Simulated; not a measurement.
System: ZrO2 (P4_2/nmc).

The structure is tetragonal, space group P4_2/nmc (No. 137). The conventional cell has a = 3.596 Å, b = 3.596 Å, c = 5.177 Å, α = 90.00°, β = 90.00°, γ = 90.00°. Zr has 8 O at 2.08 to 2.37 Å nearest. O has 4 Zr at 2.08 to 2.37 Å nearest. Farther neighbours and most contacts between anions are not listed.

```xyz
6
Lattice="3.5961 0.0000 0.0000 0.0000 3.5961 0.0000 0.0000 0.0000 5.1770" Properties=species:S:1:pos:R:3 pbc="T T T"
Zr    0.0000    0.0000    0.0000
Zr    1.7980    1.7980    2.5885
O     0.0000    1.7980    1.0509
O     0.0000    1.7980    3.6394
O     1.7980    0.0000    1.5376
O     1.7980    0.0000    4.1261
```

The cell and positions come from the Crystallography Open Database and are kept as given unless a step says otherwise. This is not the form that ZrO2 usually takes at ambient conditions.

Gaps computed with an electronic-structure code without a self-energy: PBE 4.02 eV, HSE06 5.68 eV and HSE06+SOC 5.68 eV.

Estimate the G0W0@PBE gap with 6×6×4 mesh, 1126 empty bands, screening to 380 eV, hard PAW files.

About 5.74 eV: on its mesh the run moves the gap from 4.03 eV by +1.72 eV. Among the scalar-relativistic levels given, HSE06 is nearest (−0.06 eV). Bands and cutoff are finite, so the gap is not at the basis limit. The miss can reach some tenths of an eV and take either sign; the mesh is an error of its own. The many-body steps are scalar-relativistic: spin-orbit coupling is not in them.

Measured cost of this study's runs, whether or not they are used above (ZrO2, 6 atoms), all on 1 × NVIDIA H100 80GB HBM3 (shared by up to 3 runs) with 4 threads of AMD EPYC 7R13 (Zen 3), shared host:

| run | level | k-mesh | cutoff | empty bands | screening cutoff | frequencies | wall time |
| --- | --- | --- | --- | --- | --- | --- | --- |
| SCF and bands | PBE | 6×6×4 | 420 eV | – | – | – | 3.4 s |
| G0W0 | PBE | 6×6×4 | 930 eV | 175 | 110 eV | contour deformation | 40 s |
| G0W0 | PBE | 6×6×4 | 930 eV | 398 | 190 eV | contour deformation | 85 s |
| G0W0 | PBE | 6×6×4 | 930 eV | 674 | 270 eV | contour deformation | 2.5 min |
| G0W0 | PBE | 6×6×4 | 930 eV | 1126 | 380 eV | contour deformation | 6.4 min |
| G0W0 | PBE | 8×8×6 | 930 eV | 175 | 110 eV | contour deformation | 3.2 min |
| SCF and bands | HSE06 | 4×4×4 | 420 eV | – | – | – | 11 s |
| G0W0 | HSE06 | 6×6×4 | 930 eV | 398 | 190 eV | contour deformation | 3.6 min |
| SCF and bands | PBE, spin-orbit | 6×6×4 | 420 eV | – | – | – | 11 s |
| SCF and bands | HSE06, spin-orbit | 4×4×4 | 420 eV | – | – | – | 38 s |
| G0W0 | PBE0 | 6×6×4 | 930 eV | 398 | 190 eV | contour deformation | 3.2 min |

[Paths, hosts, dates, memory and timing lines, banners, echoed tables and standing remarks are left out of the program output.]

[Logs are printed without paths, hosts, clocks, repeated set-up lines and the standing remarks that a program may print on its own settings, such as how far it seeks lower states.]

[Runs of the session that timed out or met a known fault of the program may be left out.]

[Cells called generated may have been cut or substituted from an entry of the Crystallography Open Database or the Materials Project.]

[Hosts, paths, dates, database ids (printed as entryN), source tags and the programs' standing remarks are cut or masked in the printed files.]
